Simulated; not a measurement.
## Angle-resolved view of trilayer T-VS2

Wanted: the bands by layer, the work function or ionisation potential, and valence spectra of trilayer T-VS2.

Program: an electronic-structure code. Level of theory: DFT, LDA, plane-wave PAW, default files, scalar-relativistic. Results are calculated unless marked as measured.

### 1. The starting structure

The structure is trigonal, space group P-3m1 (No. 164). The conventional cell has a = 3.270 Å, b = 3.270 Å, c = 5.933 Å, α = 90.00°, β = 90.00°, γ = 120.00°. Nearest to V lie 6 S at 2.36 Å. Nearest to S lie 3 V at 2.36 Å. Farther neighbours and most contacts between anions are not listed.

### 2. The crystal that the slab is cut from

The crystal itself, as given and without relaxation, is the reference for what the surface changes.

input.yaml

```yaml
crystal:
  lattice:
    - [3.2696652275, 0.0, 0.0]
    - [-1.6348326138, 2.8316131489, 0.0]
    - [0.0, 0.0, 5.93307177]
  atoms:
    - { symbol: V, position: [0.0, 0.0, 0.0], spin: 2.0 }
    - { symbol: S, position: [0.3333333333, 0.6666666667, 0.23937667] }
    - { symbol: S, position: [0.6666666667, 0.3333333333, 0.76062333] }
magnetization:
  spin_polarized: true
kpoints:
  mp_grid: { grid: [18, 18, 8] }
scf:
  occupations: { method: fermi_dirac, width: 0.05 }
  n_extra_bands: 12
hamiltonian:
  xc: lda
  pseudopotentials: { kind: paw }
output:
  forces: true
  stress: true
  efg: { contact_densities: true }
  dos:
    projected: true
    de: 0.05
    e_range: [-30, 12]
    nscf_kmesh: { grid: [18, 18, 10] }
```

On the command line:

```sh
$ dft run input.yaml --threads 4 --pin off --max-ram 8192MiB --backend cpu --events-out ev --progress --plain --runs-dir out
```

Numbers of over 12 decimals in the logs are rounded to 6 here.

What it wrote:

```text
scf.n_extra_bands = 12 over 13 filled bands (N_el = 25.0): the run solves 25 bands
Engine: dft, aarch64-unknown-linux-gnu
Pseudopotentials: kind: paw
Pseudopotential: V, paw, valence charge 13, recommended cutoff 420 eV (normal), V.paw
Pseudopotential: S, paw, valence charge 6, recommended cutoff 420 eV (normal), S.paw
Functional definition: SPW92
  exchange = slater_x
  correlation = pw_c
Crystal: 3 atoms, lattice volume = 54.931 Å³
Basis set: ecut = 420 eV, 1087 PW (Γ)
Bands: 25, of which v1, the nominal top of the filled ones, is band 13 counted from 1 (12 counted from 0)
Symmetry: 12 space group operations
Space group: P-3m1 (ITA 164), of the structure as read, at distance tolerance 3.8e-5 Å
Magnetic group: BNS 164.85 (UNI 1315), of the structure as read, at distance tolerance 3.8e-5 Å
k-points: 266 of 2592
Non-local potential: V, projectors of the file, l = 0: 3, l = 1: 2, l = 2: 3, l = 3: 1
Non-local potential: S, projectors of the file, l = 0: 2, l = 1: 2, l = 2: 2
PAW form: soft (Blöchl's): semilocal exchange-correlation on the pseudo side does not see the compensation charge
PAW frozen core: V, regenerated for the run's functional, and the local potential with it (the file was generated under x = pbe(κ = 0.804, μ = 0.219515), c = pbe(β = 0.066725))
PAW frozen core: S, regenerated for the run's functional, and the local potential with it (the file was generated under x = pbe(κ = 0.804, μ = 0.219515), c = pbe(β = 0.066725))
PAW one-centre angular grid: V, 590 points (default); XC on 64 Gauss nodes
PAW one-centre angular grid: S, 110 points (default); XC on 64 Gauss nodes
Initial density: superposition of atomic densities (chi_scale 0.1, normalization cell, long waves kept (reshape's long-wave potential 0.05 eV rms))
Starting moments: Σ|m| = 2 μB on 1 of 3 sites
Initial wavefunctions: pseudopotential atomic-orbital guess
Functional: x = slater, c = lda
SCF iter   1: F=—  HF=-4603.506638 eV  |F-HF|=—  |Δ(HF+E_count)|=         —  Δρ=7.72e-2 (↑7.72e-2 ↓4.50e-2)  dr2=2.37e0  dr2_m=1.61e0  M=0.463 μB ∫|m|=0.522 μB  β_m=0.30  ethr=3.10e-3  ⟨swp⟩=5.2  Hψ=63472  notcnv=0  defer=625
Mixer restart at iter 1: flushing history
preconditioner: auto → Kerker (q_TF=auto, 2.393 Å⁻¹)  [metal: Δε(μ)=0.002 eV  Ē_g=12.539 eV  σ=0.050 eV  W_gap=0.01  n_scr=10 (ndim 8)  ℏωp=20.7 eV  f_vac=0.002  D(μ)=2.11/eV (n_scr^D=22)]
spin=Collinear: Kerker preconditioning applied to the charge; magnetization (m = ρ↑ − ρ↓) channel mixes plain (no charge-response kernel on spin).
SCF iter   2: F=—  HF=-4602.540419 eV  |F-HF|=—  |Δ(HF+E_count)|=   9.66e-1  Δρ=4.25e-2 (↑4.25e-2 ↓3.70e-2)  dr2=1.48e0  dr2_m=6.75e-1  M=0.518 μB ∫|m|=0.600 μB  β_m=0.52  ethr=3.10e-3  ⟨swp⟩=2.1  Hψ=22509  notcnv=0  defer=1815
SCF iter   3: F=—  HF=-4602.336172 eV  |F-HF|=—  |Δ(HF+E_count)|=   2.04e-1  Δρ=1.73e-2 (↑9.30e-3 ↓1.73e-2)  dr2=7.63e-1  dr2_m=6.30e-2  M=0.465 μB ∫|m|=0.566 μB  β_m=0.76  ethr=3.10e-3  ⟨swp⟩=2.2  Hψ=18248  notcnv=0  defer=1828
SCF iter   4: F=—  HF=-4602.165388 eV  |F-HF|=—  |Δ(HF+E_count)|=   1.71e-1  Δρ=5.69e-3 (↑5.69e-3 ↓3.61e-3)  dr2=6.38e-2  dr2_m=1.71e-3  M=0.307 μB ∫|m|=0.380 μB  β_m=0.88  ethr=3.05e-3  ⟨swp⟩=2.2  Hψ=20005  notcnv=2  defer=1862
SCF iter   5: F=—  HF=-4602.206851 eV  |F-HF|=—  |Δ(HF+E_count)|=   4.15e-2  Δρ=4.47e-3 (↑4.47e-3 ↓1.99e-3)  dr2=2.82e-2  dr2_m=1.23e-3  M=0.275 μB ∫|m|=0.334 μB  β_m=0.94  ethr=2.55e-4  ⟨swp⟩=2.8  Hψ=24772  notcnv=0  defer=1735
SCF iter   6: F=—  HF=-4602.207306 eV  |F-HF|=—  |Δ(HF+E_count)|=   4.55e-4  Δρ=1.57e-3 (↑1.08e-3 ↓1.57e-3)  dr2=6.27e-3  dr2_m=3.76e-5  M=0.273 μB ∫|m|=0.329 μB  β_m=0.97  ethr=1.13e-4  ⟨swp⟩=2.9  Hψ=24498  notcnv=0  defer=1735
SCF iter   7: F=—  HF=-4602.207696 eV  |F-HF|=—  |Δ(HF+E_count)|=   3.90e-4  Δρ=5.73e-4 (↑5.73e-4 ↓1.56e-4)  dr2=2.78e-4  dr2_m=3.85e-5  M=0.249 μB ∫|m|=0.299 μB  β_m=0.99  ethr=2.51e-5  ⟨swp⟩=2.4  Hψ=20950  notcnv=0  defer=1724
SCF iter   8: F=—  HF=-4602.207672 eV  |F-HF|=—  |Δ(HF+E_count)|=   2.38e-5  Δρ=3.25e-4 (↑3.25e-4 ↓2.85e-4)  dr2=7.64e-6  dr2_m=4.60e-5  M=0.242 μB ∫|m|=0.290 μB  β_m=0.99  ethr=1.11e-6  ⟨swp⟩=1.5  Hψ=15397  notcnv=0  defer=1721
SCF iter   9: F=—  HF=-4602.207671 eV  |F-HF|=—  |Δ(HF+E_count)|=   1.40e-6  Δρ=2.53e-4 (↑2.53e-4 ↓1.39e-4)  dr2=1.47e-5  dr2_m=1.90e-5  M=0.236 μB ∫|m|=0.283 μB  β_m=1.00  ethr=3.06e-8  ⟨swp⟩=2.6  Hψ=18871  notcnv=0  defer=1724
SCF iter  10: F=—  HF=-4602.207668 eV  |F-HF|=—  |Δ(HF+E_count)|=   2.98e-6  Δρ=8.36e-5 (↑8.36e-5 ↓7.22e-5)  dr2=3.92e-7  dr2_m=3.03e-6  M=0.231 μB ∫|m|=0.276 μB  β_m=1.00  ethr=3.06e-8  ⟨swp⟩=1.5  Hψ=16370  notcnv=0  defer=1724
SCF iter  11: F=—  HF=-4602.207667 eV  |F-HF|=—  |Δ(HF+E_count)|=   2.56e-7  Δρ=3.84e-5 (↑3.84e-5 ↓3.09e-5)  dr2=6.39e-8  dr2_m=6.00e-7  M=0.228 μB ∫|m|=0.273 μB  β_m=1.00  ethr=1.57e-9  ⟨swp⟩=2.0  Hψ=18697  notcnv=0  defer=1724
SCF iter  12: F=—  HF=-4602.207667 eV  |F-HF|=—  |Δ(HF+E_count)|=   5.32e-8  Δρ=8.06e-6 (↑8.06e-6 ↓1.75e-6)  dr2=6.29e-8  dr2_m=7.02e-9  M=0.226 μB ∫|m|=0.270 μB  β_m=1.00  ethr=2.55e-10  ⟨swp⟩=2.1  Hψ=20266  notcnv=0  defer=1724
SCF iter  13: F=—  HF=-4602.207667 eV  |F-HF|=—  |Δ(HF+E_count)|=   1.46e-9  Δρ=3.60e-6 (↑3.60e-6 ↓3.06e-6)  dr2=5.97e-10  dr2_m=5.51e-9  M=0.226 μB ∫|m|=0.270 μB  β_m=1.00  ethr=2.51e-10  ⟨swp⟩=1.6  Hψ=15791  notcnv=0  defer=1724
SCF iter  14: F=—  HF=-4602.207667 eV  |F-HF|=—  |Δ(HF+E_count)|=  4.31e-10  Δρ=5.66e-7 (↑5.66e-7 ↓2.73e-7)  dr2=1.08e-10  dr2_m=8.13e-11  M=0.226 μB ∫|m|=0.271 μB  β_m=0.99  ethr=2.39e-12  ⟨swp⟩=2.0  Hψ=20191  notcnv=0  defer=1724
SCF iter  15: F=-4602.207667 eV  HF=-4602.207667 eV  |F-HF|=4.46e-11  |Δ(HF+E_count)|=  4.55e-12  Δρ=1.29e-7 (↑1.29e-7 ↓1.05e-7)  dr2=5.08e-11  dr2_m=8.86e-14  M=0.226 μB ∫|m|=0.271 μB  ethr=1.00e-12  ⟨swp⟩=7.6  Hψ=51687  notcnv=0
SCF 1 converged in 15 iterations: F = -4602.207667 eV  dr2 = 5.08e-11
  greatest PAW one-centre occupation: 1.000 electrons in one spin orbital (limit 2), on the V atom at site 0 (counted from 0), in its partial waves of l = 0
NSCF: frozen V_eff on 330 k-points
SCF converged after 15 iterations
Magnetization: 0.2264 μB (12.6132 up, 12.3868 down)
Absolute magnetization: 0.2704 μB (∫|ρ↑−ρ↓|, with the PAW one-centre terms)
Spin contamination: 0.0023 ħ² per cell (⟨S²⟩ above its minimum at these occupations)
Per-site moments (μB) at R_I (Å): [(0.198101, 0.974465), (-0.00588568, 0.974465), (-0.00588568, 0.974465)]
Free energy (F): -4602.207667 eV
Harris-Foulkes:  -4602.207667 eV  (|F-HF|=4.46e-11)
Internal energy: -4602.186054 eV  (E = F + TS)
E sigma→0 (E₀):  -4602.196861 eV
Entropy (-TS):   -0.021613 eV (-7.204 meV/atom)
Fermi energy:    7.988030 eV
--- Per-component energies (eV) ---
  E_band       = -248.832751
  E_kinetic    = 547.858338
  E_local      = -2098.939093  (includes V_loc(G=0)·N_el)
  E_nonlocal   = 16.563161
  E_hartree    = 916.378805
  E_xc         = -321.244615
  E_vxc        = -339.546987  (∫ρ·V_xc dr)
  E_paw        = -2197.878233  (= ΣΔE_a)
  E_vpaw       = -207.526398  (= ΣTr[D̂ρ^β])
  E_aug_tail   = 0.000250  (compensation charges beyond the density's cutoff)
  E_ewald      = -1465.577212
  E_core_change = 0.652545  (= ΣΔE_core)
  E_smearing   = -0.021613  (= −TS)
  E_closure    = 0.000000  (closes the sum)
  Σ components = -4602.207667   (vs F -4602.207667, Δ=0.00e0)
--- Forces (eV/Å), atoms counted from 1 ---
  atom   1  V     -0.00000000     0.00000000     0.00000000
  atom   2  S     -0.00000000    -0.00000000    -0.24338419
  atom   3  S      0.00000000     0.00000000     0.24338419
  max |Σ_I F_I| component: 2.31e-18 eV/Å
--- Stress (GPa, compression-positive) ---
      -10.703620      -0.000000       0.000000
       -0.000000     -10.703620       0.000000
       -0.000000       0.000000      -4.481946
  P = ⅓ Tr σ = -8.6297 GPa (-86.297 kbar)
--- PAW observables at the nuclei: V_zz in 10²¹ V/m², potentials from the cell's mean, atoms counted from 1 ---
  atom   1  V  V_zz =    -5.093438   η = 0.0000   by run symmetry: allowed
            electrostatic potential = -2688.307188 V   contact ρ = 65592.927871 e/Å³   contact ρ_s (e/Å³): all electrons +0.012655, valence +0.388207
  atom   2  S  V_zz =    -4.313036   η = 0.0000   by run symmetry: allowed
            electrostatic potential = -1633.927507 V   contact ρ = 19608.079970 e/Å³   contact ρ_s (e/Å³): all electrons +0.057534, valence +0.050847
  atom   3  S  V_zz =    -4.313036   η = 0.0000   by run symmetry: allowed
            electrostatic potential = -1633.927507 V   contact ρ = 19608.079970 e/Å³   contact ρ_s (e/Å³): all electrons +0.057534, valence +0.050847
--- Band table (eV; the first three rows and the last of 532) ---
  k-point 0 ↑: bands = [... 9 lower, 7.3948, 7.6599, 7.6599, 7.9723, 8.2253, 8.2253, 11.1515, 11.1515, ... 8 higher]
  k-point 1 ↑: bands = [... 9 lower, 6.9705, 7.6588, 7.6588, 8.2106, 8.2106, 8.2241, 11.1766, 11.1766, ... 8 higher]
  k-point 2 ↑: bands = [... 9 lower, 6.2575, 7.6562, 7.6562, 8.1756, 8.1756, 8.4852, 11.2369, 11.2369, ... 8 higher]
  k-point 265 ↓: bands = [... 9 lower, 4.6054, 5.3587, 5.3587, 8.6514, 8.8431, 8.8431, 11.0225, 11.0225, ... 8 higher]
```

It took 23 s on 4 threads of Arm Neoverse V2, shared host; peak memory 0.86 GiB; 70 s of CPU time.

The column dr2 measures how far the density is from self-consistency, as an energy; F and HF (Harris–Foulkes) agree once it is small.

This step gave:

```
free energy                                    : -4602.2077 eV
energy at zero smearing                        : -4602.1969 eV
smearing term TS                               : 0.02161 eV
Fermi energy                                   : 7.988 eV
magnetization                                  : 0.2264 μB
absolute magnetization                         : 0.2704 μB
site moments                                   : 0.1981, -0.005886, -0.005886 μB
symmetry operations                            : 12
pressure                                       : -8.630 GPa
zero of energy                                 : Fermi level
share of occupied states in no projected shell : 0.0111 of the occupied states in the window
DOS at the Fermi level                         : 2.959 states/eV/cell
```

This run's widths, added to any smearing of the DOS itself: Gaussian 0.15 eV, Lorentzian 0.1 eV plus 0.03 an eV of depth. Table of intensity by binding energy, zero at the Fermi level; values in % of the maximum within 13 eV:

| binding energy (eV) | 21.2 eV | 40.8 eV | 1486.7 eV | 5414.7 eV |
| --- | --- | --- | --- | --- |
| -1 | 0.817 | 0.937 | 0.288 | 0.129 |
| 0 | 23.9 | 51.3 | 5.93 | 1.65 |
| 1 | 22.9 | 18.2 | 6.44 | 1.82 |
| 2 | 55.8 | 30.1 | 17.2 | 5.77 |
| 3 | 98.6 | 97.7 | 27.7 | 8.17 |
| 4 | 42.9 | 29.6 | 14.7 | 6.15 |
| 5 | 52.8 | 28.2 | 16.9 | 6.28 |
| 6 | 7.86 | 4.55 | 2.80 | 1.27 |
| 7 | 1.18 | 0.858 | 0.718 | 0.485 |
| 8 | 0.569 | 0.566 | 0.694 | 0.582 |
| 9 | 0.347 | 0.566 | 0.966 | 0.900 |
| 10 | 0.236 | 0.841 | 1.79 | 1.75 |
| 11 | 0.172 | 2.20 | 5.23 | 5.20 |
| 12 | - | 27.6 | 66.9 | 66.9 |
| 13 | - | 14.8 | 40.8 | 41.1 |
| 14 | - | 4.44 | 13.1 | 13.5 |
| 15 | - | 0.863 | 2.28 | 2.30 |

Maxima picked by a test of local sharpness, so broad peaks and shoulders can be missing; peaks within 0.45 eV of a curve's cut are left out. Valence peaks, by row:

| photon energy (eV) | binding energy (eV) | height (% of the maximum within 13 eV) | main shell | its share (%) |
| --- | --- | --- | --- | --- |
| 21.2 | 4.75 | 72.59 | S 3p | 86.14 |
| 21.2 | 3 | 100 | S 3p | 69.34 |
| 21.2 | 1.7 | 61.4 | S 3p | 85.88 |
| 21.2 | 0.15 | 36.21 | V 3d | 70.11 |
| 40.8 | 12.25 | 41.41 | S 3s | 71.95 |
| 40.8 | 4.75 | 37.57 | V 3d | 78.66 |
| 40.8 | 3 | 100 | V 3d | 91.34 |
| 40.8 | 1.7 | 32.14 | V 3d | 79.9 |
| 40.8 | 0.15 | 77.5 | V 3d | 97.94 |
| 1487 | 12.25 | 100 | S 3s | 98.2 |
| 1487 | 4.75 | 22.68 | S 3p | 76.39 |
| 1487 | 4 | 14.86 | S 3p | 64.78 |
| 1487 | 3.05 | 28.04 | S 3p | 69.2 |
| 1487 | 1.75 | 18.26 | S 3p | 79.56 |
| 1487 | 0.15 | 8.966 | V 3d | 51.46 |
| 5415 | 12.25 | 100 | S 3s | 98.96 |
| 5415 | 4.75 | 7.884 | S 3p | 50.97 |
| 5415 | 3.2 | 8.305 | S 3p | 53.01 |

Recipe: projected DOS times atomic cross section and asymmetry factor (linear light, 10° from the polarisation), occupied states only, Fermi edge at 20 K, a Lorentzian width of 0.1 eV growing by 0.03 eV per eV of binding energy, and a resolution of 0.15 eV. Curves are cut 10 eV under the photon energy, above any shell that the free atom's threshold puts out of reach, or at the lower edge of the window: 11.2 eV at 21.2 eV, 15.8 eV at 40.8 eV, 15.8 eV at 1486.7 eV and 15.8 eV at 5414.7 eV. Matrix elements of the solid and inelastic losses aren't modelled, nor non-dipole terms, which matter above 3 keV.

How the area divides among the shells (%):

| shell | 21.2 eV | 40.8 eV | 1486.7 eV | 5414.7 eV |
| --- | --- | --- | --- | --- |
| V 4s | 0.1 | 0.6 | 2.3 | 4.1 |
| V 3d | 22.7 | 75.0 | 5.7 | 0.7 |
| S 3s | 0.0 | 15.4 | 63.5 | 86.3 |
| S 3p | 77.1 | 9.0 | 28.3 | 8.8 |

At this lattice the functional leaves a pressure of -8.6 GPa, which narrows the bands against the functional's own equilibrium. At the Fermi level the DOS is 2.96 states/eV a cell, and on the broadened curves V 3d holds 77 % of the total there.

(Part 1 of 4 ends here.)

[Logs are printed without paths, hosts, clocks, repeated set-up lines and the standing remarks that a program may print on its own settings, such as how far it seeks lower states.]

[Hosts, paths, dates, database ids (printed as entryN), source tags and the programs' standing remarks are cut or masked in the printed files.]

[Maps of the electrostatic potential energy from the program leave out the sawtooth potential of an applied field or a dipole correction, so their vacuum need not be flat; work functions include it.]
